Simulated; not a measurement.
**V_O in TiO2 (Pbcn), charge +1**

One charge state (+1) of a vacancy in TiO2 (Pbcn), run in a cell of 96 host atoms with 1 O taken out.

Method: plane-wave PAW DFT, r2SCAN and PBEsol; relaxation and single points of a defect supercell at fixed charge in a uniform background.

This is a report of a sequence of runs, with most program output left out.

**1. The structure**

The cell holds 95 atoms: 32 Ti and 63 O. Its edges and angles: a = 9.092 Å, b = 11.028 Å, c = 9.789 Å, α = 90.0°, β = 90.0°, γ = 90.0°. It derives from TiO2 (space group Pbcn). Nearest the centre at fractional (0.386, 0.559, 0.540): Ti39 at 1.87 Å, Ti75 at 1.95 Å, Ti61 at 2.10 Å, O53 at 2.58 Å, O93 at 2.66 Å, O17 at 2.76 Å, O41 at 2.76 Å, O19 at 2.77 Å. The cell carries charge +1.

Known beforehand: the electronic dielectric constant, (8.12, 6.56, 7.66), and the static one, (96.87, 32.60, 88.33), computed on the host (DFPT, PBEsol, on the r2SCAN cell), and a cell off the functional's own equilibrium shifts the ionic part.

The cell's shortest repeat is 9.1 Å.

Spin is on, and the cell's moment is fixed at 1 μB.

**2. Geometry, r2SCAN**

Each atom starts 0.05 Å or so off its site in a random direction. Forces are taken at one point at (¼, ¼, ¼). The cell holds 1 electron fewer than the neutral one, with a uniform background that keeps it neutral on the whole. The electron count is odd, so at least one spin is unpaired; this run locks the moment at 1 μB.

qp1_M1.relax/input.yaml

```yaml
crystal:
  lattice:
    - [4.54609618, 0.0, 0.0]
    - [0.0, 5.5138361, 0.0]
    - [0.0, 0.0, 4.89463468]
  atoms:
    - { symbol: Ti, position: [0.5, 0.67581836, 0.75] }
    - { symbol: Ti, position: [0.0, 0.82418164, 0.25] }
    - { symbol: Ti, position: [0.5, 0.32418164, 0.25] }
    - { symbol: Ti, position: [0.0, 0.17581836, 0.75] }
    - { symbol: O, position: [0.72887088, 0.61816112, 0.08083329] }
    - { symbol: O, position: [0.22887088, 0.88183888, 0.91916671] }
    - { symbol: O, position: [0.77112912, 0.88183888, 0.58083329] }
    - { symbol: O, position: [0.27112912, 0.61816112, 0.41916671] }
    - { symbol: O, position: [0.72887088, 0.38183888, 0.58083329] }
    - { symbol: O, position: [0.22887088, 0.11816112, 0.41916671] }
    - { symbol: O, position: [0.77112912, 0.11816112, 0.08083329] }
    - { symbol: O, position: [0.27112912, 0.38183888, 0.91916671] }
  supercell: [2, 2, 2]
  defects: [{ vacancy: 46 }]
total_charge: 1
basis:
  ecutwfc: 500
  xc_grid: 2
hamiltonian:
  xc: r2scan
  pseudopotentials: { kind: paw, paw: { folder: soft_1 } }
kpoints:
  mp_grid: { grid: [1, 1, 1], shift: [0.25, 0.25, 0.25] }
magnetization:
  spin_polarized: true
  initial_magnetization: 1
  spin_locking: { lock_magnetization: hard }
scf:
  occupations: { method: fixed }
  max_iter: 100
output:
  forces: true
  charged_corrections: { epsilon: [8.12, 6.56, 7.66], static_epsilon: [96.87, 32.6, 88.33] }
relax:
  f_tol: 0.02
  max_steps: 80
  random_displacement: { amplitude: 0.05, seed: 3491 }
checkpoint:
  write: "../qp1_M1.relax.run"
  compress: false
  write_wavefunctions: true
  write_every: 100000
```

Command:

```
dft run input.yaml --threads 8 --pin off --max-ram 15073MiB --backend cpu --events-out ev --progress --plain --runs-dir out
```

Run time: 10 min. Hardware: 8 threads of Arm Neoverse V2, shared host; peak memory 6.8 GiB; 78 min of CPU time.

The steps of the relaxation:

| step | energy less that of the first step (eV) | largest force component (eV/Å) |
| --- | --- | --- |
| 1 | 0.0000 | 3.0318 |
| 2 | -2.3213 | 1.0270 |
| 3 | -2.9747 | 0.2758 |
| 4 | -3.0249 | 0.2339 |
| 5 | -3.0359 | 0.1602 |
| 6 | -3.0360 | 0.1989 |
| 7 | -3.0433 | 0.0665 |
| 8 | -3.0430 | 0.0555 |
| 9 | -3.0473 | 0.0278 |
| 10 | -3.0475 | 0.0229 |
| 11 | -3.0476 | 0.0137 |

Relaxation step 8 was tried and not accepted.

The atoms that moved most (Å, from the sites as typed, ahead of the random displacement, the mean shift of all atoms taken out):

| atom | dx | dy | dz | length |
| --- | --- | --- | --- | --- |
| Ti39 | -0.238 | 0.284 | 0.138 | 0.395 |
| Ti75 | 0.115 | 0.012 | -0.148 | 0.188 |
| Ti38 | -0.098 | 0.108 | -0.049 | 0.154 |
| Ti61 | 0.091 | -0.101 | 0.038 | 0.141 |
| O93 | -0.090 | -0.008 | -0.089 | 0.127 |
| Ti37 | 0.047 | 0.033 | 0.110 | 0.124 |
| O44 | -0.065 | 0.045 | 0.053 | 0.095 |
| O81 | 0.050 | -0.031 | -0.074 | 0.095 |

The largest force component ends at 0.0137 eV/Å, within the tolerance of 0.02 eV/Å. The energy fell by 3.05 eV, counted from the randomly displaced start.

The atoms nearest to the centre after the run:

| atom | distance (Å) |
| --- | --- |
| Ti75 | 2.142 |
| Ti61 | 2.233 |
| Ti39 | 2.258 |
| O93 | 2.534 |
| O53 | 2.541 |
| O19 | 2.693 |
| O41 | 2.694 |
| O17 | 2.732 |
| O36 | 2.772 |
| O7 | 2.786 |

**3. Single point on the relaxed structure**

Defect states can disperse in a cell of this size, so the energy is taken again at a 2×2×2 shifted mesh, on the relaxed structure. This run also reports how far each state near the gap is spread, and the spin density at the nuclei.

The sampling is now a 2×2×2 shifted mesh.

qp1_M1.point/input.yaml

```yaml
crystal:
  checkpoint: "../qp1_M1.relax.run"
  host: checkpoint
total_charge: 1
basis:
  ecutwfc: 500
  xc_grid: 2
hamiltonian:
  xc: r2scan
  pseudopotentials: { kind: paw, paw: { folder: soft_1 } }
kpoints:
  mp_grid: { grid: [2, 2, 2], shift: [0.5, 0.5, 0.5] }
magnetization:
  spin_polarized: true
  initial_magnetization: 1
  spin_locking: { lock_magnetization: hard }
scf:
  occupations: { method: fermi_dirac, width: 0.01 }
  max_iter: 100
output:
  forces: true
  eigenvalues: true
  charged_corrections:
    epsilon: [8.12, 6.56, 7.66]
    static_epsilon: [96.87, 32.6, 88.33]
    defect_position: [0.385565, 0.559081, 0.540417]
  eigenstates: { localisation: true }
  populations: true
  efg: {}
  band_densities: [{ bands: [v1, v1] }, { bands: [c1, c1] }]
  write_density: true
  write_potential: true
  volumetric_format: npy
checkpoint:
  read: "../qp1_M1.relax.run"
  write: "../qp1_M1.point.run"
  compress: false
  write_wavefunctions: false
  write_every: 100000
```

It took 5.6 min on 8 threads; peak memory 9.5 GiB; 43 min of CPU time.

Under r2SCAN at a 2×2×2 shifted mesh the largest force component on this structure is 0.04 eV/Å.

From eigenstates.tsv, first k-point; energies on the run's zero. The participation number counts the atoms that a state is spread over, of 95; bands count from 0.

| spin | band | energy (eV) | occupation | participation | largest share on | share |
| --- | --- | --- | --- | --- | --- | --- |
| down | 374 | 8.237 | 1.00 | 44.2 | O82 | 0.06 |
| down | 375 | 8.248 | 1.00 | 37.9 | O33 | 0.06 |
| down | 376 | 8.278 | 1.00 | 49.7 | O35 | 0.04 |
| down | 377 | 8.291 | 1.00 | 39.9 | O30 | 0.07 |
| down | 378 | 8.302 | 1.00 | 43.6 | O17 | 0.05 |
| down | 379 | 8.371 | 1.00 | 58.1 | O65 | 0.03 |
| down | 380 | 11.638 | 0.00 | 35.4 | Ti39 | 0.07 |
| down | 381 | 11.665 | 0.00 | 33.3 | Ti72 | 0.06 |
| down | 382 | 11.675 | 0.00 | 37.3 | Ti38 | 0.07 |
| down | 383 | 11.689 | 0.00 | 33.5 | Ti51 | 0.08 |
| down | 384 | 11.705 | 0.00 | 33.9 | Ti85 | 0.08 |
| up | 375 | 8.249 | 1.00 | 38.7 | O33 | 0.06 |
| up | 376 | 8.278 | 1.00 | 49.3 | O35 | 0.04 |
| up | 377 | 8.291 | 1.00 | 41.4 | O30 | 0.07 |
| up | 378 | 8.302 | 1.00 | 45.8 | O17 | 0.05 |
| up | 379 | 8.372 | 1.00 | 58.0 | O65 | 0.03 |
| up | 380 | 11.226 | 1.00 | 6.5 | Ti75 | 0.36 |
| up | 381 | 11.624 | 0.00 | 28.7 | Ti39 | 0.10 |
| up | 382 | 11.655 | 0.00 | 31.6 | Ti38 | 0.09 |
| up | 383 | 11.666 | 0.00 | 35.0 | Ti51 | 0.06 |
| up | 384 | 11.683 | 0.00 | 40.2 | Ti4 | 0.04 |
| up | 385 | 11.698 | 0.00 | 39.3 | Ti38 | 0.06 |

Under r2SCAN at the first k-point of a 2×2×2 shifted mesh, the highest filled state is spin up, spread over 7 of 95 atoms, and the lowest empty one, 0.40 eV above it, is spin up, spread over 29 of 95 atoms.

Löwdin populations of the atoms near the centre, and their excess over far atoms of the same element, which can also hold differences between inequivalent host sites (the log counts sites from 0):

| atom | distance from the centre (Å) | electrons | excess |
| --- | --- | --- | --- |
| Ti75 | 2.14 | 10.625 | 0.126 |
| Ti61 | 2.23 | 10.556 | 0.057 |
| Ti39 | 2.26 | 10.563 | 0.065 |
| O93 | 2.53 | 6.722 | 0.020 |
| O53 | 2.54 | 6.722 | 0.020 |
| O19 | 2.69 | 6.712 | 0.010 |
| O41 | 2.69 | 6.727 | 0.025 |
| O17 | 2.73 | 6.714 | 0.012 |

The largest moments in the atoms' spheres: Ti75 0.26, Ti61 0.06, Ti74 0.03, Ti49 0.03, Ti39 0.02, Ti60 0.02 μB.

Contact couplings A = (2/3) μ0 ge μB gN μN ρs / (2S h), for each element's most abundant magnetic isotope:

| atom | isotope | distance from the centre (Å) | contact spin density (e/Å³) | A (MHz) |
| --- | --- | --- | --- | --- |
| O67 | 17O | 4.01 | 0.105 | -9.4 |
| Ti75 | 47Ti | 2.14 | 0.226 | -8.4 |
| O93 | 17O | 2.53 | 0.0713 | -6.4 |
| Ti39 | 47Ti | 2.26 | 0.0967 | -3.6 |
| O41 | 17O | 2.69 | 0.0337 | -3.0 |
| O83 | 17O | 2.82 | -0.0328 | 2.9 |
| O6 | 17O | 2.86 | 0.0322 | -2.9 |
| O44 | 17O | 4.03 | 0.0313 | -2.8 |
| O53 | 17O | 2.54 | 0.0278 | -2.5 |
| Ti74 | 47Ti | 5.45 | -0.0533 | 2.0 |

Spin density in the ac plane at fractional y = 0.559, through the centre, with atoms of Ti and O within 0.45 Å of it.

Ten even steps from '0' (-0.01 e/Å³) to '9' (0.22 e/Å³), each cell a mean:
```
0000000000000000000000000
0000000000000000000000000
0000000000000000000000000
0000000000000100000000000
0000000000000000000000000
0000000000000000000000000
0000000000000000000000000
0000000000000010000000000
0000000000000000000000000
0000000001110000000000000
0000000011111000000000000
0000000011222100000000000
0000000011243100000000000
0000000001378200000000000
0000000001269520000000000
0000000000015930000000000
0000000000001200000000000
0000000000000000000000000
0000000000000000000000000
0000000000000000000000000
0000000000000000000000000
0000000000000000000000000
0000000000000000000000000
0000000000000000000000000
```
Columns run along a (9.1 Å), rows up along c (9.8 Å). Atoms in or near the plane, at fractional coordinates: Ti at (0.00, 0.37), O at (0.11, 0.21), O at (0.39, 0.04), Ti at (0.00, 0.88), O at (0.11, 0.71), Ti at (0.51, 0.36), O at (0.62, 0.20), O at (0.89, 0.04), Ti at (0.50, 0.87), O at (0.60, 0.70), O at (0.88, 0.54).

Electrostatic potential energy in the ac plane at fractional y = 0.559, through the centre, with atoms of Ti and O within 0.45 Å of it. With pseudopotentials it is smooth inside the atoms' cores, unlike the true potential.

Ten even steps from '_' (-33 eV) to '@' (15 eV), each cell a mean:
```
**##%%@@@@@@@@@@%%****##****%%@@@@@@@@@@@@##******
..::**%%@@@@@@@@@@%%**--..::++%%@@@@@@@@@@@@%%++..
____==%%@@@@@@@@@@%%==______::##@@@@@@@@@@@@##::__
__..++%%@@@@@@@@@@%%++..____--##@@@@@@@@@@@@##--__
--++##%%@@@@@@@@@@@@##==----**%%@@@@@@@@@@@@%%**==
%%**----##@@@@@@@@@@@@%%####++==##@@@@@@@@@@@@%%%%
@@==____--@@@@@@@@@@@@@@@@**..__::%%@@@@@@@@@@@@@@
@@++....==@@@@@@@@@@@@@@@@##..__::##%%%%%%@@@@@@@@
@@@@####%%@@@@@@@@@@@@@@@@@@**++##%%%%%%%%%%@@@@@@
@@@@@@@@@@@@@@@@@@@@@@@@@@@@@@@@@@%%%%%%%%++--**@@
@@@@@@@@@@@@@@@@@@@@@@@@@@@@@@@@@@@@%%%%**..__::##
%%@@@@@@@@@@@@@@@@@@@@@@@@@@@@@@@@@@@@@@##::__::##
**##%%@@@@@@@@@@@@@@@@%%####%%@@@@@@@@@@@@##******
..--**@@@@@@@@@@@@@@%%++----++%%@@@@@@@@@@@@%%==..
__..++%%@@@@@@@@@@%%**::____::**%%@@@@@@@@@@##::__
__..++%%@@@@@@@@@@@@**::____..++%%@@@@@@@@@@##--__
--++##%%@@@@@@@@@@@@%%==::::==##@@@@@@@@@@@@%%**--
##**----**@@@@@@@@@@@@%%****++==++%%@@@@@@@@@@%%%%
@@==____--%%@@@@@@@@@@@@@@%%::__..++@@@@@@@@@@@@@@
@@**....==%%%%%%@@@@@@@@@@%%--__..++%%%%@@@@@@@@@@
@@@@####%%%%##%%%%@@@@@@@@@@%%++**%%%%%%%%@@@@@@@@
@@@@@@@@%%%%%%%%##====%%@@@@@@@@@@%%%%%%%%++--**@@
@@@@@@@@@@@@%%%%--____==@@@@@@@@@@@@@@@@**..__..##
%%@@@@@@@@@@@@@@==__..++%%@@@@@@@@@@@@@@##::__::##
```
Columns run along a (9.1 Å; values clipped at the 3rd and 97th percentile), rows up along c (9.8 Å). Atoms in or near the plane, at fractional coordinates: Ti at (0.00, 0.37), O at (0.11, 0.21), O at (0.39, 0.04), Ti at (0.00, 0.88), O at (0.11, 0.71), Ti at (0.51, 0.36), O at (0.62, 0.20), O at (0.89, 0.04), Ti at (0.50, 0.87), O at (0.60, 0.70), O at (0.88, 0.54).

Valence density in the ac plane at fractional y = 0.559, through the centre, with atoms of Ti and O within 0.45 Å of it. It is the smooth field of the valence electrons, not physical close to the nuclei.

Ten even steps from '0' (0.0 e/Å³) to '9' (7.7 e/Å³), each cell a mean:
```
0000000001110000000001110
4200000000013200000000013
9500000000049720000000027
7300000000048510000000015
1100000000001100000000001
0133100000000022100000000
0278300000000158410000000
0156200000000157410000000
0011000000000012100000000
0000000000000000000002310
0000000000000000000016841
0000000000000000000014741
0000000000000000000001110
4100000000001100000000013
9400000000026730000000027
7300000000027830000000016
1100000000002310000000001
0133100000000012200000000
0278300000000038620000000
0156200000000037610000000
0011000000000011100000000
0000000012210000000002310
0000000038720000000015951
0000000026620000000014741
```
Columns run along a (9.1 Å), rows up along c (9.8 Å). Atoms in or near the plane, at fractional coordinates: Ti at (0.00, 0.37), O at (0.11, 0.21), O at (0.39, 0.04), Ti at (0.00, 0.88), O at (0.11, 0.71), Ti at (0.51, 0.36), O at (0.62, 0.20), O at (0.89, 0.04), Ti at (0.50, 0.87), O at (0.60, 0.70), O at (0.88, 0.54).

**4. Single point, PBEsol**

PBEsol on the same structure is run to see how far the result rests on the functional, though not on the errors that semilocal functionals share; the sampling changes too, to one point at (¼, ¼, ¼), so differences hold both changes. This run also reports how far each state near the gap is spread, and the spin density at the nuclei.

The sampling is now one point at (¼, ¼, ¼).

qp1_M1.pbesol/input.yaml

```yaml
crystal:
  checkpoint: "../qp1_M1.relax.run"
  host: checkpoint
total_charge: 1
basis:
  ecutwfc: 420
  xc_grid: 2
hamiltonian:
  xc: pbesol
  pseudopotentials: { kind: paw, paw: { folder: soft_1 }, xc_functional: pbe }
kpoints:
  mp_grid: { grid: [1, 1, 1], shift: [0.25, 0.25, 0.25] }
magnetization:
  spin_polarized: true
  initial_magnetization: 1
  spin_locking: { lock_magnetization: hard }
scf:
  occupations: { method: fermi_dirac, width: 0.01 }
  max_iter: 100
output:
  forces: true
  eigenvalues: true
  charged_corrections:
    epsilon: [8.12, 6.56, 7.66]
    static_epsilon: [96.87, 32.6, 88.33]
    defect_position: [0.385565, 0.559081, 0.540417]
  eigenstates: { localisation: true }
  populations: true
  efg: {}
checkpoint:
  write: "../qp1_M1.pbesol.run"
  compress: false
  write_wavefunctions: false
  write_every: 100000
```

Elapsed: 75 s, on 8 threads; peak memory 4.5 GiB.

Under PBEsol at one point at (¼, ¼, ¼) the largest force component on this structure is 0.43 eV/Å, so it isn't at rest in these settings.

Under PBEsol at one point at (¼, ¼, ¼), the highest filled state is spin up, spread over 10 of 95 atoms, and the lowest empty one, 0.22 eV above it, is spin up, spread over 30 of 95 atoms.

The largest moments in the atoms' spheres: Ti75 0.20, Ti61 0.06, Ti49 0.04, Ti74 0.03, Ti1 0.03, Ti60 0.03 μB.

Contact couplings A = (2/3) μ0 ge μB gN μN ρs / (2S h), for each element's most abundant magnetic isotope:

| atom | isotope | distance from the centre (Å) | contact spin density (e/Å³) | A (MHz) |
| --- | --- | --- | --- | --- |
| O67 | 17O | 4.01 | 0.0982 | -8.8 |
| Ti75 | 47Ti | 2.14 | 0.168 | -6.3 |
| Ti39 | 47Ti | 2.26 | 0.128 | -4.8 |
| O93 | 17O | 2.53 | 0.0490 | -4.4 |
| O44 | 17O | 4.03 | 0.0316 | -2.8 |

From the caveats of place-levels on the r2SCAN run of this state at a 2×2×2 shifted mesh, each cut to its opening words:

- charge +1 (1 μB): it parts from the run at its places by a charge that spreads by about 3.4 Å along one vector (1.6 Å or more is wide), by its potential at epsilon [8.12, 6.56, [...]
- charge +1 (1 μB): its displacements don't fall off away from the defect: farther atoms stand 0.016 Å off the host's places
- charge +1 (1 μB): flagged: stability check not made

**5. Outcome**

* charge: +1
* total moment: 1.00 μB, locked in the input
* energy gained in the first finished relaxation of this state as set up: 3.05 eV, from the randomly displaced start
* largest displacement from the ideal sites (r2SCAN): 0.39 Å
* atoms nearest to the centre (r2SCAN): Ti 2.14, Ti 2.23, Ti 2.26, O 2.53, O 2.54, O 2.69, O 2.69, O 2.73 Å
* highest filled state at the first k-point (r2SCAN, 2×2×2 shifted mesh): spin up, spread over 7 of 95 atoms
* lowest empty state at the first k-point (r2SCAN, 2×2×2 shifted mesh): 0.40 eV above it, spin up, spread over 29 of 95 atoms
* highest filled state at the first k-point (PBEsol, one point at (¼, ¼, ¼)): spin up, spread over 10 of 95 atoms
* lowest empty state at the first k-point (PBEsol, one point at (¼, ¼, ¼)): 0.22 eV above it, spin up, spread over 30 of 95 atoms

At charge +1 the cell relaxes by 3.05 eV from its start (a figure that depends in part on that start) in its first finished relaxation; after the last one (r2SCAN) atoms stand up to 0.39 Å from the ideal sites; at the first k-point (r2SCAN, 2×2×2 shifted mesh) the highest filled state is spread over 7 of 95 atoms and the lowest empty one lies 0.40 eV above it. place-levels (r2SCAN) holds charge +1 at 1 μB, and puts (+2/+1) at 3.02 eV and (+1/0) at 3.03 eV above the valence top, with a gap of 3.05 eV. The energy fell by 3.048 eV from the randomly displaced start; against the sites as typed, Ti39 ends farthest off, by 0.39 Å, once the mean shift is taken out. Against a neutral run at the same places, place-levels reads the difference in charge as wide (3.44 Å where it is widest against the cell, wide from 1.57 Å); the carrier so read can be that of either run. Limits (r2SCAN results): r2SCAN makes the gap too small and tends to spread out bound carriers.

[Logs are printed without paths, hosts, clocks, repeated set-up lines and the standing remarks that a program may print on its own settings, such as how far it seeks lower states.]

[Hosts, paths, dates, database ids (printed as entryN), source tags and the programs' standing remarks are cut or masked in the printed files.]

[A defect's name tells the site on which it was built; relaxed atoms can leave that site.]

[For some hosts the program warned that the k-mesh of the response run may be too coarse for force constants and the static dielectric constant; such warnings are not shown here.]
